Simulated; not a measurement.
# Ba_Ca in CaO (Fm-3m), charge 0, part 2 of 2

Aim: the structure, spin and electronic states of Ba_Ca in CaO (Fm-3m) with charge 0. The model is a cell of 54 host atoms with 1 Ca taken out and 1 Ba put in.

Plane-wave PAW DFT, r2SCAN; relaxation and single points of a defect supercell.

So far: Set-up; Relaxation, r2SCAN.

**3. Single point**

Level of this step: plane-wave PAW DFT, r2SCAN; single point of a neutral defect supercell on the structure relaxed with r2SCAN; PAW set soft_1.

The relaxed structure is kept and the sampling changed to a 2×2×2 shifted mesh. This run also reports how far each state near the gap is spread.

The sampling is now a 2×2×2 shifted mesh.

q0.point/input.yaml reads:

```yaml
crystal:
  checkpoint: "../q0.relax.run"
  host: checkpoint
basis:
  ecutwfc: 500
  xc_grid: 2
hamiltonian:
  xc: r2scan
  pseudopotentials: { kind: paw, paw: { folder: soft_1 } }
kpoints:
  mp_grid: { grid: [2, 2, 2], shift: [0.5, 0.5, 0.5] }
scf:
  occupations: { method: fermi_dirac, width: 0.01 }
  max_iter: 60
output:
  forces: true
  eigenvalues: true
  charged_corrections:
    epsilon: 3.85
    static_epsilon: 16.67
    defect_position: [0.666667, 0.666667, 0.333333]
  eigenstates: { localisation: true }
  populations: true
  band_densities: [{ bands: [v1, v1] }, { bands: [c1, c1] }]
  write_density: true
  write_potential: true
  volumetric_format: npy
checkpoint:
  read: "../q0.relax.run"
  write: "../q0.point.run"
  compress: false
  write_wavefunctions: false
  write_every: 100000
```

Started as:

```sh
$ dft run input.yaml --threads 4 --pin off --max-ram 7536MiB --backend cpu --events-out ev --progress --plain --runs-dir out
```

Numbers of over 12 decimals in the logs are rounded to 6 here.

Log:

```text
[...]
crystal.checkpoint: the structure is that of <dir>, a `relax` run, at its step 5: its result, under r2scan at a charge of 0 e; 54 atoms read, 0 with a starting moment; crystal.structure_sha256 for this input is
[...]
Crystal: 54 atoms, lattice volume = 744.345 Å³
Basis set: ecut = 500 eV, 18883 PW (Γ), exchange–correlation on 150×150×150 points (8 copies of the dense FFT grid, shifted against one another)
Bands: 270, of which v1, the nominal top of the filled ones, is band 216 counted from 1 (215 counted from 0)
Symmetry: 1 space group operations
[...]
k-points: 4 of 8 (time reversal used)
[...]
SCF iter   6: F=-68781.257343 eV  HF=-68781.257343 eV  |F-HF|=1.96e-8  |Δ(HF+E_count)|=   1.88e-8  Δρ=2.30e-6  dr2=2.98e-8  dr2_τ=4.51e-9  ethr=2.31e-11  ⟨swp⟩=20.8  Hψ=8809  notcnv=0
SCF 1 converged in 6 iterations: F = -68781.257343 eV  dr2 = 2.98e-8
[...]
SCF converged after 6 iterations
Free energy (F): -68781.257343 eV
[...]
Internal energy: -68781.257343 eV  (E = F + TS)
E sigma→0 (E₀):  -68781.257343 eV
Fermi energy:    9.842825 eV
[...]
--- Forces (eV/Å), atoms counted from 1 ---
  atom   1  Ca    -0.00499401    -0.00564360    -0.00227652
  atom   2  O     -0.00087600    -0.00165082     0.00133006
  [... 6 atoms left out ...]
  atom   9  Ca     0.00236574    -0.00295324     0.00059535
  [... 18 atoms left out ...]
  atom  28  O     -0.00190891    -0.00330215    -0.00096565
  [... 3 atoms left out ...]
  atom  32  O     -0.00199938    -0.00176509    -0.00183423
  [... 1 atom left out ...]
  atom  34  O      0.00141276     0.00168805     0.00282848
  [... 9 atoms left out ...]
  atom  44  O     -0.00117895    -0.00320593    -0.00182269
  atom  45  Ca     0.00086120    -0.00308755     0.00097431
  atom  46  O      0.00276131     0.00115693     0.00340701
  atom  47  Ca     0.00040121    -0.00305628     0.00217251
  [... 2 atoms left out ...]
  atom  50  O      0.00272015     0.00169846     0.00152600
  atom  51  Ba     0.00028844    -0.00121465     0.00069302
  [... 3 atoms left out ...]
  max |Σ_I F_I| component: 4.08e-2 eV/Å
--- Band table (eV) ---
[...]
[... further k-points left out ...]
--- Löwdin populations: 54 sites ---
  site symbol       q [e]
     0     Ca      8.3338
     1      O      7.3687
  [... 6 atoms left out ...]
     8     Ca      8.3417
  [... 18 atoms left out ...]
    27      O      7.3759
  [... 3 atoms left out ...]
    31      O      7.3759
  [... 1 atom left out ...]
    33      O      7.3759
  [... 9 atoms left out ...]
    43      O      7.3759
    44     Ca      8.3417
    45      O      7.3760
    46     Ca      8.3417
  [... 2 atoms left out ...]
    49      O      7.3759
    50     Ba      8.1739
  [... 3 atoms left out ...]
  spilling = 0.018594 (of n_electrons = 432.000000)
--- Band densities, each state counted as filled ---
  window                                       electrons  max residual (eV)  cut levels
  bands: [v1, v1]                               2.000000             2.8e-9           1
  bands: [c1, c1]                               2.000000             8.0e-5           0
```

The job ended after 2 min (4 threads of Arm Neoverse V1, shared host; peak memory 4.7 GiB).

Under r2SCAN at a 2×2×2 shifted mesh the largest force component on this structure is 0.01 eV/Å.

From eigenstates.tsv, first k-point; energies on the run's zero. The participation number counts the atoms that a state is spread over, of 54; bands count from 0.

| spin | band | energy (eV) | occupation | participation | largest share on | share |
| --- | --- | --- | --- | --- | --- | --- |
| both | 210 | 7.408 | 2.00 | 29.4 | O26 | 0.05 |
| both | 211 | 7.532 | 2.00 | 27.9 | O40 | 0.05 |
| both | 212 | 7.532 | 2.00 | 27.9 | O8 | 0.05 |
| both | 213 | 7.629 | 2.00 | 10.6 | O46 | 0.12 |
| both | 214 | 7.681 | 2.00 | 8.9 | O34 | 0.20 |
| both | 215 | 7.681 | 2.00 | 8.9 | O28 | 0.18 |
| both | 216 | 12.205 | 0.00 | 43.0 | Ba51 | 0.06 |
| both | 217 | 12.278 | 0.00 | 42.4 | Ba51 | 0.06 |
| both | 218 | 12.278 | 0.00 | 42.4 | Ba51 | 0.06 |
| both | 219 | 12.739 | 0.00 | 43.1 | Ba51 | 0.04 |
| both | 220 | 12.739 | 0.00 | 43.1 | Ba51 | 0.04 |

Under r2SCAN at the first k-point of a 2×2×2 shifted mesh, the highest filled state is spread over 9 of 54 atoms, and the lowest empty one, 4.52 eV above it, is spread over 43 of 54 atoms.

Valence electrons by atom (Löwdin), nearest atoms first, with the excess over far atoms of the same element, which can also hold differences between inequivalent host sites (the log counts sites from 0):

| atom | distance from the centre (Å) | electrons | excess |
| --- | --- | --- | --- |
| Ba51 | 0.01 | 8.174 | - |
| O46 | 2.54 | 7.376 | 0.006 |
| O28 | 2.55 | 7.376 | 0.006 |
| O44 | 2.55 | 7.376 | 0.006 |
| O34 | 2.55 | 7.376 | 0.006 |
| O50 | 2.55 | 7.376 | 0.006 |
| O32 | 2.56 | 7.376 | 0.006 |
| Ca47 | 3.42 | 8.342 | 0.006 |

Smooth density of the highest filled band in the ac plane at fractional y = 0.667, through the centre, with atoms of Ca and Ba within 0.45 Å of it.

Ten steps, logarithmic in the rise over the least value, from '0' (-0.01 × 1e-2 Å⁻³) to '9' (3.78 × 1e-2 Å⁻³), each cell a mean:
```
12100000000000000011100000001
02210000000000001111100000000
01110000000000001100100000000
00000000000000001100010000000
00000001000000000000011000000
00000011100000000011111100000
00000012211000000011110000000
00000000111100000011100000000
00000000111111111000100000000
00000000000122222211000000000
00000000000222233221110000000
00000000001232112211222100000
00110000000233135653133210000
00111000000133258997323321000
01111111000122258997511221001
11100011110111126875665211110
11110001111011212456898511110
00000111000001232137999632210
00000011000000123214787523321
00000000000000012321244212321
00000000000000001121123222221
00000000000000000011123332221
10000000000000000000111222211
11000000000000000011000000001
```
Columns run along a (10.2 Å), rows up along c (10.2 Å). Atoms in or near the plane, at fractional coordinates: Ca at (0.00, 0.00), Ca at (0.00, 0.33), Ca at (0.00, 0.67), Ca at (0.33, 0.00), Ca at (0.33, 0.33), Ca at (0.33, 0.67), Ca at (0.67, 0.00), Ba at (0.67, 0.33), Ca at (0.67, 0.67).

Smooth density of the lowest empty band in the ac plane at fractional y = 0.667, through the centre, with atoms of Ca and Ba within 0.45 Å of it.

Values in units of 1e-2 Å⁻³, 13 rows by 16 columns, each cell a mean:
```
1.0 0.9 0.3 0.3 0.5 0.7 0.7 0.3 0.2 0.4 0.9 1.0 0.4 0.2 0.2 0.5
0.4 0.5 0.3 0.3 0.3 0.3 0.3 0.2 0.2 0.3 0.3 0.5 0.3 0.2 0.2 0.2
0.3 0.3 0.3 0.4 0.5 0.3 0.2 0.2 0.2 0.4 0.4 0.3 0.3 0.2 0.3 0.3
0.6 0.3 0.3 0.5 1.0 0.8 0.3 0.2 0.2 0.6 1.1 0.7 0.3 0.2 0.4 0.7
0.8 0.6 0.2 0.2 0.5 0.9 0.8 0.4 0.3 0.5 0.9 0.9 0.4 0.2 0.3 0.7
0.5 0.4 0.2 0.2 0.2 0.5 0.7 0.5 0.5 0.4 0.5 0.8 0.4 0.2 0.2 0.3
0.2 0.2 0.2 0.2 0.2 0.3 0.4 0.5 0.6 0.6 0.6 0.7 0.6 0.3 0.2 0.2
0.5 0.3 0.3 0.5 0.6 0.6 0.4 0.5 0.7 0.7 0.6 1.0 0.9 0.6 0.6 0.6
1.0 0.8 0.3 0.4 1.0 0.9 0.8 0.5 0.7 0.7 0.5 0.6 0.8 0.6 0.6 0.9
0.7 0.7 0.4 0.3 0.4 0.7 0.7 0.6 0.7 1.1 0.9 0.5 0.7 0.6 0.4 0.5
0.2 0.2 0.2 0.2 0.2 0.2 0.2 0.2 0.4 0.7 0.7 0.6 0.7 0.6 0.5 0.4
0.3 0.2 0.2 0.3 0.4 0.4 0.2 0.2 0.2 0.6 0.7 0.5 0.5 0.5 0.6 0.6
0.8 0.4 0.2 0.3 0.7 0.8 0.5 0.2 0.2 0.6 0.9 0.7 0.4 0.3 0.6 0.9
```
Columns run along a (10.2 Å), rows up along c (10.2 Å). Atoms in or near the plane, at fractional coordinates: Ca at (0.00, 0.00), Ca at (0.00, 0.33), Ca at (0.00, 0.67), Ca at (0.33, 0.00), Ca at (0.33, 0.33), Ca at (0.33, 0.67), Ca at (0.67, 0.00), Ba at (0.67, 0.33), Ca at (0.67, 0.67).

Electrostatic potential energy in the ac plane at fractional y = 0.667, through the centre, with atoms of Ca and Ba within 0.45 Å of it. With pseudopotentials it is smooth inside the atoms' cores, unlike the true potential.

Ten even steps from '0' (-57 eV) to '9' (12 eV), each cell a mean:
```
00489998510268999730037999962
44589999864478999975457999997
88889999998889999998888999999
99999999999999999999999999999
99999999999999999999999999999
89999987678999998767899999877
36899985214799998422589999732
02699986100489998500058999730
01589998510269999741037999962
54689999865578999986457999997
88899999998889999999888999999
99999999999999999999999999999
99999999999999998889999999999
89999987678999987556899999877
36899985224799986311479999742
02699986100489997300047999740
00489998410269998620025899973
54589999864578999864336899997
88899999998889999998777899999
99999999999999999999999999999
99999999999999999999999999999
89999987778999998778999999877
36899986224799998523689999742
02699996100389998400168999730
```
Columns run along a (10.2 Å; values clipped at the 3rd and 97th percentile), rows up along c (10.2 Å). Atoms in or near the plane, at fractional coordinates: Ca at (0.00, 0.00), Ca at (0.00, 0.33), Ca at (0.00, 0.67), Ca at (0.33, 0.00), Ca at (0.33, 0.33), Ca at (0.33, 0.67), Ca at (0.67, 0.00), Ba at (0.67, 0.33), Ca at (0.67, 0.67).

From the caveats of place-levels on the r2SCAN run of this state at a 2×2×2 shifted mesh, each cut to its opening words:

- charge 0: its alignment with the host at atomic sites is doubtful: the cell is too small to show whether the defect's potential has decayed: take a larger one

**4. Summary of results**

```json
{
 "charge": "0",
 "total moment": "none, the run has no spin polarisation",
 "energy gained in the first finished relaxation of this state as set up": "1.93 eV, from the randomly displaced start",
 "largest displacement from the ideal sites": "0.15 Å",
 "neighbours of Ba51": "O 2.55, O 2.55, O 2.55, O 2.55, O 2.55, O 2.55 Å",
 "move of Ba51 off its site": "0.00 Å",
 "highest filled state at the first k-point": "spread over 9 of 54 atoms",
 "lowest empty state at the first k-point": "4.52 eV above it, spread over 43 of 54 atoms"
}
```

In words: At charge 0 the cell relaxes by 1.93 eV from its start (a figure that depends in part on that start) in its first finished relaxation; after the last one (r2SCAN) atoms stand up to 0.15 Å from the ideal sites; at the first k-point the highest filled state is spread over 9 of 54 atoms and the lowest empty one lies 4.52 eV above it. place-levels (r2SCAN) holds charge 0 at 0 μB, and puts (+1/0) at 0.00 eV (with band filling) and (0/−1) at 4.25 eV (with band filling) above the valence top, with a gap of 4.20 eV. The energy fell by 1.928 eV from the randomly displaced start; against the sites as typed, O46 ends farthest off, by 0.15 Å, once the mean shift is taken out. Keep in mind: r2SCAN makes the gap too small and tends to spread out bound carriers; spin–orbit coupling, which can matter with heavy atoms, is left out.

[Logs are printed without paths, hosts, clocks, repeated set-up lines and the standing remarks that a program may print on its own settings, such as how far it seeks lower states.]

[Hosts, paths, dates, database ids (printed as entryN), source tags and the programs' standing remarks are cut or masked in the printed files.]

[A defect's name tells the site on which it was built; relaxed atoms can leave that site.]

[For some hosts the program warned that the k-mesh of the response run may be too coarse for force constants and the static dielectric constant; such warnings are not shown here.]
